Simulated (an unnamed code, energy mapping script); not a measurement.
# MnAu: J from the energies of magnetic orders, part 2 of 2

How strongly do the moments of MnAu couple under PBE? The plan is to run several orders and fit a Heisenberg model.

PBE; plane waves, collinear spin, no spin–orbit coupling.

So far. Step 8 (Run 6 (compensated +−; cell C, 4 atoms)): The run ends antiferromagnetic, 100.34 meV a magnetic atom below the parallel order of its cell (energies taken at zero occupation width, not the printed F). Step 9 (Parallel start in cell D (6 atoms)): The run ends ferromagnetic. For each magnetic atom its energy differs from the parallel run of the first cell by 0.27 meV, an error that one common reference would have brought in.

In doubt: warnings of the run leave room for a lower electronic state (step 11), so energies may not be the lowest and differences between runs may mislead.

### 10. Run 8 (uncompensated ++−; cell D, 6 atoms)

This order reverses 4 of the 6 neighbours at 3.21 Å, 4 of the 12 neighbours at 4.54 Å and 4 of the 8 neighbours at 5.56 Å, counted for an average magnetic atom.

Contents of input.yaml:

```yaml
crystal:
  lattice:
    - [3.20775807, 0.0, 3.20775807]
    - [0.0, -3.20775807, -3.20775807]
    - [3.20775807, 3.20775807, -3.20775807]
  atoms:
    - { symbol: Mn, position: [0.333333333, 0.666666667, 0.166666667], spin: 3.5 }
    - { symbol: Mn, position: [0.666666667, 0.333333333, 0.833333333], spin: 3.5 }
    - { symbol: Mn, position: [0.0, 0.0, 0.5], spin: -3.5 }
    - { symbol: Au, position: [0.0, 0.0, 0.0] }
    - { symbol: Au, position: [0.333333333, 0.666666667, 0.666666667] }
    - { symbol: Au, position: [0.666666667, 0.333333333, 0.333333333] }
magnetization:
  spin_polarized: true
kpoints:
  mp_grid: { grid: [10, 10, 7] }
hamiltonian:
  xc: pbe
scf:
  occupations: { method: fermi_dirac, width: 0.1 }
output:
  eigenvalues: true
```

The run is started by

```sh
dft run input.yaml --threads 4 --pin off --max-ram 8192MiB --backend cpu --events-out ev --progress --plain --runs-dir out
```

Elapsed: 28 s, on 4 threads of Arm Neoverse V1, shared host; peak memory 1 GiB.

The run ends ferrimagnetic, 20.37 meV a magnetic atom below the parallel order of its cell (energies taken at zero occupation width, not the printed F).

### 11. Parallel start in cell E (6 atoms)

This run holds the same structure in another cell (a 4.536 → 3.208 Å, b 4.536 → 3.208 Å, c 5.556 → 9.623 Å, γ 120.0 → 90.0°).

input.yaml, the sections that differ from step 10:

```yaml
crystal:
  lattice:
    - [3.20775807, 0.0, 0.0]
    - [0.0, 3.20775807, 0.0]
    - [0.0, 0.0, 9.62327421]
  atoms:
    - { symbol: Mn, position: [0.5, 0.5, 0.166666667], spin: 3.5 }
    - { symbol: Mn, position: [0.5, 0.5, 0.5], spin: 3.5 }
    - { symbol: Mn, position: [0.5, 0.5, 0.833333333], spin: 3.5 }
    - { symbol: Au, position: [0.0, 0.0, 0.0] }
    - { symbol: Au, position: [0.0, 0.0, 0.333333333] }
    - { symbol: Au, position: [0.0, 0.0, 0.666666667] }
kpoints:
  mp_grid: { grid: [12, 12, 4] }
# magnetization, hamiltonian, scf, output: as in step 10
```

It took 25 s on 4 threads; peak memory 1 GiB.

The run ends ferromagnetic. For each magnetic atom its energy differs from the parallel run of the first cell by 0.00 meV, an error that one common reference would have brought in.

### 12. Uncompensated ++− start in cell E (6 atoms)

This order reverses 1.33 of the 6 neighbours at 3.21 Å, 5.33 of the 12 neighbours at 4.54 Å and 5.33 of the 8 neighbours at 5.56 Å, counted for an average magnetic atom.

Changes to input.yaml since step 11:

```diff
@@ -8,3 +8,3 @@
     - { symbol: Mn, position: [0.5, 0.5, 0.5], spin: 3.5 }
-    - { symbol: Mn, position: [0.5, 0.5, 0.833333333], spin: 3.5 }
+    - { symbol: Mn, position: [0.5, 0.5, 0.833333333], spin: -3.5 }
     - { symbol: Au, position: [0.0, 0.0, 0.0] }
```

Wall time 29 s (4 threads); peak memory 1 GiB.

The run ends ferrimagnetic, 66.87 meV a magnetic atom below the parallel order of its cell (energies taken at zero occupation width, not the printed F).

### 13. The fit

Each energy difference is a sum of couplings weighted by the pairs that the order reverses. A few near shells are fitted to the differences by least squares. Energies are those extrapolated to zero occupation width, not the free energies F.

Energies from the parallel order of the same cell:

```tsv
order	atoms	energy (meV a magnetic atom)	moments (μB)	moments kept as typed	opposed neighbours at 3.21, 4.54, 5.56 Å
parallel in cell A	4	0.00	3.92	yes	0, 0, 0
compensated +− in cell A	4	-105.41	3.93	yes	2, 8, 8
parallel in cell B	4	0.00	3.92	yes	0, 0, 0
compensated +− in cell B	4	87.09	3.90	yes	4, 8, 0
parallel in cell C	4	0.00	3.93	yes	0, 0, 0
compensated +− in cell C	4	-100.34	3.92	yes	6, 0, 8
parallel in cell D	6	0.00	3.92	yes	0, 0, 0
uncompensated ++− in cell D	6	-20.37	3.88 to 3.99	yes	4, 4, 4
parallel in cell E	6	0.00	3.92	yes	0, 0, 0
uncompensated ++− in cell E	6	-66.87	3.92	yes	1.33, 5.33, 5.33
```

Fitted to E = −Σ J e·e over ordered pairs of unit vectors (J > 0 favours parallel moments):

```tsv
pair	distance (Å)	neighbours	J (meV)
Mn–Mn	3.21	6	5.61
Mn–Mn	4.54	12	2.62
Mn–Mn	5.56	8	-10.5
Mn–Mn	6.42	6	-0.161
```

Adding the shell at 7.17 Å gives 4.7, 2.6, -11, 0.24 and 0.26 meV and a mean-field temperature of 676 K, an exact solve that tests nothing.

In mean field these couplings order at 648 K, at q = (0.50, 0.00, 0.00) in fractions of the conventional cell's reciprocal vectors, and give a Curie–Weiss temperature of -154 K.

### 14. Finite temperature

Mean field ignores fluctuations and overstates the ordering temperature, so the model is also sampled. The heat capacity peaks where order sets in.

Classical unit spins with these couplings on 8×8×4 copies of a cell that holds the lowest order (512 spins), heat-bath sweeps, cooled from random directions, 1228 sweeps to settle and 3685 measured at each temperature, averaged over 4 runs.

```tsv
T (K)	order along the lowest pattern	net moment	heat capacity (k_B a spin)
77.8	0.31	0.01	1.03
133	0.62	0.01	1.10
216	0.33	0.02	1.15
271	0.37	0.02	1.24
326	0.36	0.02	1.40
409	0.31	0.03	1.77
465	0.25	0.03	2.00
520	0.18	0.03	1.42
575	0.13	0.03	0.76
658	0.10	0.03	0.38
713	0.09	0.03	0.28
```

The smoothed heat capacity peaks at 455 K. The order column follows one pattern alone; equivalent domains or another pattern share the rest.

### 15. What came out

| Item | Value |
| --- | --- |
| lowest order tried | compensated +− in cell A |
| largest fitted value, Mn–Mn at 5.56 Å | -10.5 meV |
| ordering temperature, mean field | 648 K |
| heat-capacity peak, Monte Carlo | 455 K |

In words: Of the orders tried, MnAu prefers the order “compensated +− in cell A” under PBE, with 2 of 6 neighbours at 3.21 Å, 8 of 12 neighbours at 4.54 Å and 8 of 8 neighbours at 5.56 Å opposed, and the heat capacity of the fitted model peaks near 455 K (Monte Carlo, classical spins). The largest fitted coupling is the Mn–Mn pair at 5.56 Å, antiferromagnetic at -11 meV. It also takes up the part of reversed shells that are not fitted, so neither its size nor its rank as a single path is established. The orders also reverse pairs at 7.17 Å, which are not fitted, so the fitted values hold their part too. With 5 differences for 4 couplings the fit misses by 2.7 meV at most, a small part of the spread. In the fitted orders moments change by up to 1.6 % against the parallel run of the same cell, so their size stays put. Every order is gapless on its mesh at this level. In a metal exchange reaches farther, and a short model of fixed moments is less apt. Monte Carlo puts the peak at 0.70 of the mean-field temperature, since mean field leaves out fluctuations. In tests on simple cubic and body-centred models such peaks lay 5 to 6 % under the bulk value. On cooling, the order along the one computed pattern stays at or under 0.62: the model settles in an equivalent domain, a degenerate mixture or another order.

[Logs and program files are shortened in this print: banners, set-up blocks, solver, clock and traceback lines can be left out without a mark of their own.]

[Logs are printed without paths, hosts, clocks, repeated set-up lines and the standing remarks that a program may print on its own settings, such as how far it seeks lower states.]

[Hosts, paths, dates, database ids (printed as entryN), source tags and the programs' standing remarks are cut or masked in the printed files.]

[Where a cell is said to come from a database of computed structures, the database is the Materials Project.]
